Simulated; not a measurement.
# Zr5Si4 (P4_12_12) as a reference phase

Wanted: Zr5Si4 (P4_12_12) at rest, in the settings of the defect cells.

Program: an electronic-structure code. Level of theory: plane-wave PAW DFT, PBEsol; relaxation of a reference phase for chemical potentials; PAW set soft_1. Results are calculated unless marked as measured.

## Step 1: The starting structure

Symmetry: P4_12_12, No. 92, tetragonal system. The conventional cell has a = 7.143 Å, b = 7.143 Å, c = 13.050 Å, α = 90.00°, β = 90.00°, γ = 90.00°. Nearest to Zr lie 6 Si at 2.64 to 2.79 Å and 1 Zr at 3.07 Å. Nearest to Zr lie 7 Si at 2.77 to 3.15 Å. Zr has 6 Si at 2.76 to 2.89 Å and 2 Zr at 3.07 Å nearest. Nearest to Si lie 1 Si at 2.49 Å and 8 Zr at 2.69 to 3.05 Å. Si has 1 Si at 2.49 Å and 8 Zr at 2.64 to 3.15 Å nearest. Farther neighbours are not listed.

## Step 2: Reference phase

Lattice and positions are set free, within the symmetry that the program keeps.

The input, pbesol/input.yaml:

```yaml
crystal:
  lattice:
    - [7.1429808, 0.0, 0.0]
    - [0.0, 7.1429808, 0.0]
    - [0.0, 0.0, 13.04987]
  atoms:
    - { symbol: Zr, position: [0.35464197, 0.50135746, 0.37661745] }
    - { symbol: Zr, position: [0.85464197, 0.99864254, 0.37338255] }
    - { symbol: Zr, position: [0.00135746, 0.14535803, 0.12661745] }
    - { symbol: Zr, position: [0.99864254, 0.85464197, 0.62661745] }
    - { symbol: Zr, position: [0.64535803, 0.49864254, 0.87661745] }
    - { symbol: Zr, position: [0.50135746, 0.35464197, 0.62338255] }
    - { symbol: Zr, position: [0.49864254, 0.64535803, 0.12338255] }
    - { symbol: Zr, position: [0.14535803, 0.00135746, 0.87338255] }
    - { symbol: Zr, position: [0.99888298, 0.64904114, 0.0355835] }
    - { symbol: Zr, position: [0.00111702, 0.35095886, 0.5355835] }
    - { symbol: Zr, position: [0.64904114, 0.99888298, 0.9644165] }
    - { symbol: Zr, position: [0.14904114, 0.50111702, 0.7855835] }
    - { symbol: Zr, position: [0.85095886, 0.49888298, 0.2855835] }
    - { symbol: Zr, position: [0.50111702, 0.14904114, 0.2144165] }
    - { symbol: Zr, position: [0.49888298, 0.85095886, 0.7144165] }
    - { symbol: Zr, position: [0.35095886, 0.00111702, 0.4644165] }
    - { symbol: Zr, position: [0.67554902, 0.67554902, 0.5] }
    - { symbol: Zr, position: [0.82445098, 0.17554902, 0.75] }
    - { symbol: Zr, position: [0.17554902, 0.82445098, 0.25] }
    - { symbol: Zr, position: [0.32445098, 0.32445098, 0.0] }
    - { symbol: Si, position: [0.05152916, 0.69951719, 0.4381884] }
    - { symbol: Si, position: [0.94847084, 0.30048281, 0.9381884] }
    - { symbol: Si, position: [0.69951719, 0.05152916, 0.5618116] }
    - { symbol: Si, position: [0.19951719, 0.44847084, 0.1881884] }
    - { symbol: Si, position: [0.80048281, 0.55152916, 0.6881884] }
    - { symbol: Si, position: [0.44847084, 0.19951719, 0.8118116] }
    - { symbol: Si, position: [0.55152916, 0.80048281, 0.3118116] }
    - { symbol: Si, position: [0.30048281, 0.94847084, 0.0618116] }
    - { symbol: Si, position: [0.85282317, 0.79445734, 0.82231958] }
    - { symbol: Si, position: [0.14717683, 0.20554266, 0.32231958] }
    - { symbol: Si, position: [0.79445734, 0.85282317, 0.17768042] }
    - { symbol: Si, position: [0.29445734, 0.64717683, 0.57231958] }
    - { symbol: Si, position: [0.70554266, 0.35282317, 0.07231958] }
    - { symbol: Si, position: [0.64717683, 0.29445734, 0.42768042] }
    - { symbol: Si, position: [0.35282317, 0.70554266, 0.92768042] }
    - { symbol: Si, position: [0.20554266, 0.14717683, 0.67768042] }
basis:
  ecutwfc: 420
  xc_grid: 2
hamiltonian:
  xc: pbesol
  pseudopotentials: { kind: paw, paw: { folder: soft_1 }, xc_functional: pbe }
kpoints:
  mp_grid: { grid: [6, 6, 3] }
scf:
  occupations: { method: fermi_dirac, width: 0.05 }
  max_iter: 150
output:
  forces: true
  stress: true
relax:
  f_tol: 0.01
  max_steps: 60
  cell: {}
checkpoint:
  write: "../pbesol.run"
  compress: false
  write_wavefunctions: false
  write_every: 100000
```

Started as:

```console
dft run input.yaml --threads 4 --pin off --max-ram 6594MiB --backend cpu --events-out ev --progress --plain --runs-dir out
```

Numbers of over 12 decimals in the logs are rounded to 6 here.

Log:

```text
[... repeated set-up lines and file paths are left out, and long positions are rounded to six places ...]
Engine: dft, x86_64-unknown-linux-gnu
Pseudopotentials: kind: paw
Pseudopotential: Zr, paw, valence charge 12, recommended cutoff 420 eV (normal), soft_1/Zr.paw
Pseudopotential: Si, paw, valence charge 4, recommended cutoff 420 eV (normal), soft_1/Si.paw
Functional definition: PBEsol
  exchange = pbesol_x
  correlation = pbesol_c
Crystal: 36 atoms, lattice volume = 665.833 Å³
Basis set: ecut = 420 eV, 13015 PW (Γ), exchange–correlation on 96×96×180 points (8 copies of the dense FFT grid, shifted against one another)
Bands: 188, of which v1, the nominal top of the filled ones, is band 152 counted from 1 (151 counted from 0)
Symmetry: 8 space group operations
Space group: P41212 (ITA 92), of the structure as read, at distance tolerance 8.7e-5 Å
k-points: 20 of 108 (time reversal used)
Non-local potential: Zr, projectors of the file, l = 0: 3, l = 1: 2, l = 2: 2, l = 3: 1
Non-local potential: Si, projectors of the file, l = 0: 2, l = 1: 2, l = 2: 1
PAW form: soft (Blöchl's): semilocal exchange-correlation on the pseudo side does not see the compensation charge
PAW frozen core: Zr, regenerated for the run's functional, and the local potential with it (the file was generated under x = pbe(κ = 0.804, μ = 0.219515), c = pbe(β = 0.066725))
PAW frozen core: Si, regenerated for the run's functional, and the local potential with it (the file was generated under x = pbe(κ = 0.804, μ = 0.219515), c = pbe(β = 0.066725))
PAW one-centre angular grid: Zr, 590 points (default); XC on 64 Gauss nodes
PAW one-centre angular grid: Si, 110 points (default); XC on 64 Gauss nodes
Initial density: superposition of atomic densities (chi_scale 0.1, normalization cell, long waves kept (reshape's long-wave potential 0.00 eV rms))
Initial wavefunctions: pseudopotential atomic-orbital guess
Functional: x = pbesol(κ = 0.804, μ = 0.123457), c = pbesol(β = 0.046)
SCF iter   1: F=—  HF=-92557.229114 eV  |F-HF|=—  |Δ(HF+E_count)|=         —  Δρ=3.46e-2  dr2=2.58e1  ethr=3.10e-3  ⟨swp⟩=6.0  Hψ=16230  notcnv=0  defer=4
preconditioner: auto → Kerker (q_TF=auto, 2.394 Å⁻¹)  [metal: Δε(μ)=0.033 eV  Ē_g=5.386 eV  σ=0.050 eV  W_gap=0.16  n_scr=148 (ndim 8)  ℏωp=17.3 eV  f_vac=0.000  D(μ)=17.17/eV (n_scr^D=116)]
SCF iter   2: F=—  HF=-92553.426080 eV  |F-HF|=—  |Δ(HF+E_count)|=    3.80e0  Δρ=1.79e-2  dr2=4.55e0  ethr=3.10e-3  ⟨swp⟩=3.0  Hψ=5436  notcnv=0  defer=393
SCF iter   3: F=—  HF=-92552.467683 eV  |F-HF|=—  |Δ(HF+E_count)|=   9.58e-1  Δρ=5.41e-3  dr2=2.84e-1  ethr=1.50e-3  ⟨swp⟩=3.0  Hψ=4669  notcnv=0  defer=391
SCF iter   4: F=—  HF=-92552.396700 eV  |F-HF|=—  |Δ(HF+E_count)|=   7.10e-2  Δρ=1.07e-3  dr2=1.64e-2  ethr=9.35e-5  ⟨swp⟩=2.0  Hψ=5118  notcnv=0  defer=391
SCF iter   5: F=—  HF=-92552.393642 eV  |F-HF|=—  |Δ(HF+E_count)|=   3.06e-3  Δρ=3.10e-4  dr2=1.36e-3  ethr=5.39e-6  ⟨swp⟩=2.0  Hψ=6108  notcnv=0  defer=391
SCF iter   6: F=—  HF=-92552.393463 eV  |F-HF|=—  |Δ(HF+E_count)|=   1.79e-4  Δρ=9.57e-5  dr2=9.69e-5  ethr=4.46e-7  ⟨swp⟩=2.0  Hψ=5995  notcnv=0  defer=391
SCF iter   7: F=—  HF=-92552.394156 eV  |F-HF|=—  |Δ(HF+E_count)|=   6.93e-4  Δρ=1.71e-5  dr2=3.26e-6  ethr=3.19e-8  ⟨swp⟩=2.0  Hψ=6206  notcnv=0  defer=391
SCF iter   8: F=-92552.394156 eV  HF=-92552.394156 eV  |F-HF|=4.07e-8  |Δ(HF+E_count)|=   5.99e-7  Δρ=2.97e-6  dr2=7.97e-8  ethr=3.29e-11  ⟨swp⟩=3.0  Hψ=14664  notcnv=0
SCF 1 converged in 8 iterations: F = -92552.394156 eV  dr2 = 7.97e-8
  greatest PAW one-centre occupation: 0.996 electrons in one spin orbital (limit 2), on the Zr atom at site 19 (counted from 0), in its partial waves of l = 0
relax step   1: F+E_penalty+E_count = -92552.39415551 eV  Δ(F+E_penalty+E_count) = +0.000e0 eV  max|allowed force component| = 7.963e-2 eV/Å  Δτ_max = 0.0000 Å  P = -3.316 GPa  Ω = 665.833 Å³  (8 SCF iters, dr2 threshold 1.00e-7 eV, accepted)
[... the SCF cycles and remarks between the steps are left out from here to the last step ...]
relax step   2: F+E_penalty+E_count = -92551.85303337 eV  Δ(F+E_penalty+E_count) = +5.411e-1 eV  max|allowed force component| = 2.012e-1 eV/Å  Δτ_max = 0.0558 Å  P = +7.395 GPa  Ω = 620.306 Å³  energy of the carried Pulay correction = +1.559e-3 eV  (6 SCF iters, dr2 threshold 3.60e-6 eV, rejected (line search))
relax step   3: F+E_penalty+E_count = -92552.56569078 eV  Δ(F+E_penalty+E_count) = -1.715e-1 eV  max|allowed force component| = 3.510e-2 eV/Å  Δτ_max = 0.0104 Å  P = -0.229 GPa  Ω = 651.109 Å³  energy of the carried Pulay correction = +4.923e-4 eV  (9 SCF iters, accepted)
relax step   4: F+E_penalty+E_count = -92552.56714827 eV  Δ(F+E_penalty+E_count) = -1.457e-3 eV  max|allowed force component| = 2.106e-2 eV/Å  Δτ_max = 0.0079 Å  P = -0.007 GPa  Ω = 649.974 Å³  energy of the carried Pulay correction = +5.307e-4 eV  (6 SCF iters, dr2 threshold 1.43e-7 eV, accepted)
relax step   5: F+E_penalty+E_count = -92552.56752410 eV  Δ(F+E_penalty+E_count) = -3.758e-4 eV  max|allowed force component| = 2.106e-3 eV/Å  Δτ_max = 0.0031 Å  P = +0.000 GPa  Ω = 649.977 Å³  energy of the carried Pulay correction = +5.307e-4 eV  (5 SCF iters, dr2 threshold 2.77e-8 eV, accepted)
Initial wavefunctions: pseudopotential atomic-orbital guess (no wavefunctions were taken with the density)
iter 1 solved again at ethr=9.79e-8 eV; its pass at ethr=3.10e-3 eV (dr2=2.98e-4 eV) is discarded
SCF iter   1: F=—  HF=-92552.566333 eV  |F-HF|=—  |Δ(HF+E_count)|=         —  Δρ=1.12e-5  dr2=9.82e-8  ethr=9.79e-8  ⟨swp⟩=4.0  Hψ=28183  notcnv=0
eigensolver tolerance schedule: the retry pair's looser diagonalisation over-reported the residual by 3032.29 of it (diagonalisation noise at 0.11 of the residual, at the tolerance the schedule requests for it); [...]
SCF iter   2: F=—  HF=-92552.566944 eV  |F-HF|=—  |Δ(HF+E_count)|=   6.12e-4  Δρ=5.94e-6  dr2=2.46e-8  ethr=3.23e-11  ⟨swp⟩=3.0  Hψ=7198  notcnv=0
SCF iter   3: F=—  HF=-92552.566944 eV  |F-HF|=—  |Δ(HF+E_count)|=   4.92e-8  Δρ=7.53e-7  dr2=2.15e-9  ethr=8.08e-12  ⟨swp⟩=2.0  Hψ=6558  notcnv=0
SCF iter   4: F=—  HF=-92552.566944 eV  |F-HF|=—  |Δ(HF+E_count)|=  3.35e-10  Δρ=2.18e-7  dr2=3.85e-10  ethr=1.00e-12  ⟨swp⟩=4.0  Hψ=11411  notcnv=0
SCF iter   5: F=-92552.566944 eV  HF=-92552.566944 eV  |F-HF|=2.91e-11  |Δ(HF+E_count)|=  8.73e-11  Δρ=6.41e-8  dr2=6.28e-11  ethr=1.00e-12  ⟨swp⟩=4.0  Hψ=10172  notcnv=0
SCF 6 converged in 5 iterations: F = -92552.566944 eV  dr2 = 6.28e-11
relax step   6: F+E_penalty+E_count = -92552.56694443 eV  Δ(F+E_penalty+E_count) = +5.797e-4 eV  max|allowed force component| = 2.084e-3 eV/Å  Δτ_max = 0.0000 Å  P = +0.001 GPa  Ω = 649.977 Å³  stress off target by 2.69e-3 GPa  SCF on the basis re-selected at this cell (its energy is not comparable with the rows above)  (5 SCF iters)
basis re-selected at this cell: Δ(F+E_penalty+E_count) = +5.797e-4 eV, ΔP = +0.001 GPa vs the last step (what re-selecting the basis moved, of the pressure what is left beyond the Pulay correction that the steps carried, after the strain that the cell walked [...]
SCF converged after 5 iterations
Free energy (F): -92552.566944 eV
Harris-Foulkes:  -92552.566944 eV  (|F-HF|=2.91e-11)
Internal energy: -92552.410694 eV  (E = F + TS)
E sigma→0 (E₀):  -92552.488819 eV
Entropy (-TS):   -0.156250 eV (-4.340 meV/atom)
Fermi energy:    13.235279 eV
--- Per-component energies (eV) ---
  E_band       = -1536.999250
  E_kinetic    = 7030.519220
  E_local      = -12932.316613  (includes V_loc(G=0)·N_el)
  E_nonlocal   = 1887.973405
  E_hartree    = 4437.001966
  E_xc         = -4005.564107
  E_vxc        = -4462.072329  (∫ρ·V_xc dr)
  E_paw        = -66162.588932  (= ΣΔE_a)
  E_vpaw       = -1935.106750  (= ΣTr[D̂ρ^β])
  E_aug_tail   = 0.000103  (compensation charges beyond the density's cutoff)
  E_ewald      = -22811.255127
  E_core_change = 3.819391  (= ΣΔE_core)
  E_smearing   = -0.156250  (= −TS)
  E_closure    = 0.000000  (closes the sum)
  Σ components = -92552.566944   (vs F -92552.566944, Δ=0.00e0)
--- Forces (eV/Å), atoms counted from 1 ---
  atom   1  Zr    -0.00208447     0.00017680    -0.00075860
  atom   2  Zr    -0.00208447    -0.00017680     0.00075860
  atom   3  Zr     0.00017680     0.00208447    -0.00075860
  atom   4  Zr    -0.00017680    -0.00208447    -0.00075860
  atom   5  Zr     0.00208447    -0.00017680    -0.00075860
  atom   6  Zr     0.00017680    -0.00208447     0.00075860
  atom   7  Zr    -0.00017680     0.00208447     0.00075860
  atom   8  Zr     0.00208447     0.00017680     0.00075860
  atom   9  Zr    -0.00034542    -0.00019145    -0.00014456
  atom  10  Zr     0.00034542     0.00019145    -0.00014456
  atom  11  Zr    -0.00019145    -0.00034542     0.00014456
  atom  12  Zr    -0.00019145     0.00034542    -0.00014456
  atom  13  Zr     0.00019145    -0.00034542    -0.00014456
  atom  14  Zr     0.00034542    -0.00019145     0.00014456
  atom  15  Zr    -0.00034542     0.00019145     0.00014456
  atom  16  Zr     0.00019145     0.00034542     0.00014456
  atom  17  Zr    -0.00002198    -0.00002198     0.00000000
  atom  18  Zr     0.00002198    -0.00002198    -0.00000000
  atom  19  Zr    -0.00002198     0.00002198    -0.00000000
  atom  20  Zr     0.00002198     0.00002198     0.00000000
  atom  21  Si     0.00044922     0.00008882    -0.00015470
  atom  22  Si    -0.00044922    -0.00008882    -0.00015470
  atom  23  Si     0.00008882     0.00044922     0.00015470
  atom  24  Si     0.00008882    -0.00044922    -0.00015470
  atom  25  Si    -0.00008882     0.00044922    -0.00015470
  atom  26  Si    -0.00044922     0.00008882     0.00015470
  atom  27  Si     0.00044922    -0.00008882     0.00015470
  atom  28  Si    -0.00008882    -0.00044922     0.00015470
  atom  29  Si    -0.00035612    -0.00010893     0.00023073
  atom  30  Si     0.00035612     0.00010893     0.00023073
  atom  31  Si    -0.00010893    -0.00035612    -0.00023073
  atom  32  Si    -0.00010893     0.00035612     0.00023073
  atom  33  Si     0.00010893    -0.00035612     0.00023073
  atom  34  Si     0.00035612    -0.00010893    -0.00023073
  atom  35  Si    -0.00035612     0.00010893    -0.00023073
  atom  36  Si     0.00010893     0.00035612    -0.00023073
  max |Σ_I F_I| component: 1.53e-17 eV/Å
--- Stress (GPa, compression-positive) ---
        0.000524       0.000000       0.000000
        0.000000       0.000524      -0.000000
        0.000000      -0.000000       0.002687
  P = ⅓ Tr σ = 0.0012 GPa (0.012 kbar)
--- Relaxed structure (5 steps of the walk, 4 accepted, 1 SCFs on fresh bases) ---
  F+E_penalty+E_count = -92552.56694443 eV   max|allowed force component| = 2.084e-3 eV/Å   (the final SCF, on the basis selected at the relaxed cell)
  cell:  # Å, volume = 649.9767 Å³
    - [7.085844, 0.0, 0.0]
    - [0.0, 7.085844, 0]
    - [0.0, 0, 12.945373]
  atoms:
    - { symbol: Zr, position: [0.354394, 0.501529, 0.376704] }
    - { symbol: Zr, position: [0.854394, 0.998471, 0.373296] }
    - { symbol: Zr, position: [0.001529, 0.145606, 0.126704] }
    - { symbol: Zr, position: [0.998471, 0.854394, 0.626704] }
    - { symbol: Zr, position: [0.645606, 0.498471, 0.876704] }
    - { symbol: Zr, position: [0.501529, 0.354394, 0.623296] }
    - { symbol: Zr, position: [0.498471, 0.645606, 0.123296] }
    - { symbol: Zr, position: [0.145606, 0.001529, 0.873296] }
    - { symbol: Zr, position: [0.999015, 0.650253, 0.035164] }
    - { symbol: Zr, position: [0.000985, 0.349747, 0.535164] }
    - { symbol: Zr, position: [0.650253, 0.999015, 0.964836] }
    - { symbol: Zr, position: [0.150253, 0.500985, 0.785164] }
    - { symbol: Zr, position: [0.849747, 0.499015, 0.285164] }
    - { symbol: Zr, position: [0.500985, 0.150253, 0.214836] }
    - { symbol: Zr, position: [0.499015, 0.849747, 0.714836] }
    - { symbol: Zr, position: [0.349747, 0.000985, 0.464836] }
    - { symbol: Zr, position: [0.674862, 0.674862, 0.500000] }
    - { symbol: Zr, position: [0.825138, 0.174862, 0.75] }
    - { symbol: Zr, position: [0.174862, 0.825138, 0.250000] }
    - { symbol: Zr, position: [0.325138, 0.325138, 0] }
    - { symbol: Si, position: [0.049887, 0.698727, 0.437822] }
    - { symbol: Si, position: [0.950113, 0.301273, 0.937822] }
    - { symbol: Si, position: [0.698727, 0.049887, 0.562178] }
    - { symbol: Si, position: [0.198727, 0.450113, 0.187822] }
    - { symbol: Si, position: [0.801273, 0.549887, 0.687822] }
    - { symbol: Si, position: [0.450113, 0.198727, 0.812178] }
    - { symbol: Si, position: [0.549887, 0.801273, 0.312178] }
    - { symbol: Si, position: [0.301273, 0.950113, 0.062178] }
    - { symbol: Si, position: [0.853371, 0.794448, 0.822800] }
    - { symbol: Si, position: [0.146629, 0.205552, 0.322800] }
    - { symbol: Si, position: [0.794448, 0.853371, 0.177200] }
    - { symbol: Si, position: [0.294448, 0.646629, 0.572800] }
    - { symbol: Si, position: [0.705552, 0.353371, 0.072800] }
    - { symbol: Si, position: [0.646629, 0.294448, 0.427200] }
    - { symbol: Si, position: [0.353371, 0.705552, 0.927200] }
    - { symbol: Si, position: [0.205552, 0.146629, 0.677200] }
```

Wall time 4.6 min (4 threads of Intel Xeon Platinum 8488C (Sapphire Rapids), shared host); peak memory 3.6 GiB; 17 min of CPU time.

Relaxation path:

| step | energy less that of the first step (eV) | largest force component (eV/Å) | pressure (GPa) | volume (Å³) |
| --- | --- | --- | --- | --- |
| 1 | 0.0000 | 0.0796 | -3.32 | 665.83 |
| 2 | 0.5411 | 0.2012 | 7.39 | 620.31 |
| 3 | -0.1715 | 0.0351 | -0.23 | 651.11 |
| 4 | -0.1730 | 0.0211 | -0.01 | 649.97 |
| 5 | -0.1734 | 0.0021 | 0.00 | 649.98 |
| 6* | -0.1728 | 0.0021 | 0.00 | 649.98 |

Relaxation steps marked * repeat the geometry before them on a plane-wave basis chosen anew for their cell, so energy and pressure can jump there. Relaxation step 2 was tried and not accepted.

The run keeps the 8 symmetry operations that it works with, so distortions that break them were not tested.

| conventional cell, symmetrised | before | after | change |
| --- | --- | --- | --- |
| a (Å) | 7.143 | 7.086 | -0.8 % |
| b (Å) | 7.143 | 7.086 | -0.8 % |
| c (Å) | 13.050 | 12.945 | -0.8 % |
| volume (Å³/atom) | 18.50 | 18.05 | -2.4 % |

The atoms that moved most (Å, as changes of fractional coordinates times the final cell):

| atom | dx | dy | dz | length |
| --- | --- | --- | --- | --- |
| Si25 | 0.006 | -0.012 | -0.005 | 0.014 |
| Si26 | 0.012 | -0.006 | 0.005 | 0.014 |
| Si22 | 0.012 | 0.006 | -0.005 | 0.014 |
| Si24 | -0.006 | 0.012 | -0.005 | 0.014 |
| Si23 | -0.006 | -0.012 | 0.005 | 0.014 |
| Si28 | 0.006 | 0.012 | 0.005 | 0.014 |
| Si27 | -0.012 | 0.006 | 0.005 | 0.014 |
| Si21 | -0.012 | -0.006 | -0.005 | 0.014 |

The relaxed structure:

```xyz
36
Lattice="7.0858 0.0000 0.0000 0.0000 7.0858 0.0000 0.0000 0.0000 12.9454" Properties=species:S:1:pos:R:3 pbc="T T T"
Zr    2.5112    3.5538    4.8766
Zr    6.0541    7.0750    4.8325
Zr    0.0108    1.0317    1.6402
Zr    7.0750    6.0541    8.1129
Zr    4.5747    3.5321   11.3493
Zr    3.5538    2.5112    8.0688
Zr    3.5321    4.5747    1.5961
Zr    1.0317    0.0108   11.3051
Zr    7.0789    4.6076    0.4552
Zr    0.0070    2.4783    6.9279
Zr    4.6076    7.0789   12.4902
Zr    1.0647    3.5499   10.1642
Zr    6.0212    3.5359    3.6916
Zr    3.5499    1.0647    2.7811
Zr    3.5359    6.0212    9.2538
Zr    2.4783    0.0070    6.0175
Zr    4.7820    4.7820    6.4727
Zr    5.8468    1.2390    9.7090
Zr    1.2390    5.8468    3.2363
Zr    2.3039    2.3039    0.0000
Si    0.3535    4.9511    5.6678
Si    6.7324    2.1348   12.1405
Si    4.9511    0.3535    7.2776
Si    1.4082    3.1894    2.4314
Si    5.6777    3.8964    8.9041
Si    3.1894    1.4082   10.5139
Si    3.8964    5.6777    4.0413
Si    2.1348    6.7324    0.8049
Si    6.0469    5.6293   10.6514
Si    1.0390    1.4565    4.1788
Si    5.6293    6.0469    2.2939
Si    2.0864    4.5819    7.4151
Si    4.9994    2.5039    0.9424
Si    4.5819    2.0864    5.5303
Si    2.5039    4.9994   12.0030
Si    1.4565    1.0390    8.7666
```

This step gave:

| Quantity | Value |
| --- | --- |
| energy per atom on the program's zero | -2570.9025 eV |

The relaxation ends with a largest force component of 0.0021 eV/Å and a pressure of 0.00 GPa.

## Step 3: Summary of results

```yaml
formation_energy_from_zr_hcp_and_si_diamond: -0.984 eV/atom
volume_per_atom_start_and_end: 18.50 and 18.05 Å³
cell_vectors_at_the_end_lengths: 7.086, 7.086, 12.945 Å
```

The cell shrank by 2.4 % in volume. First to last step the energy falls by 0.173 eV, across changes of basis; the largest move, 0.014 Å, is that of Si25 and 7 other atoms alike. The energy per atom is on the program's own zero and has a meaning only in differences between runs alike.

[Logs are printed without paths, hosts, clocks, repeated set-up lines and the standing remarks that a program may print on its own settings, such as how far it seeks lower states.]

[Elemental Th, Pa, Ac and Ra were run at their measured lattice, without relaxation.]

[Hosts, paths, dates, database ids (printed as entryN), source tags and the programs' standing remarks are cut or masked in the printed files.]
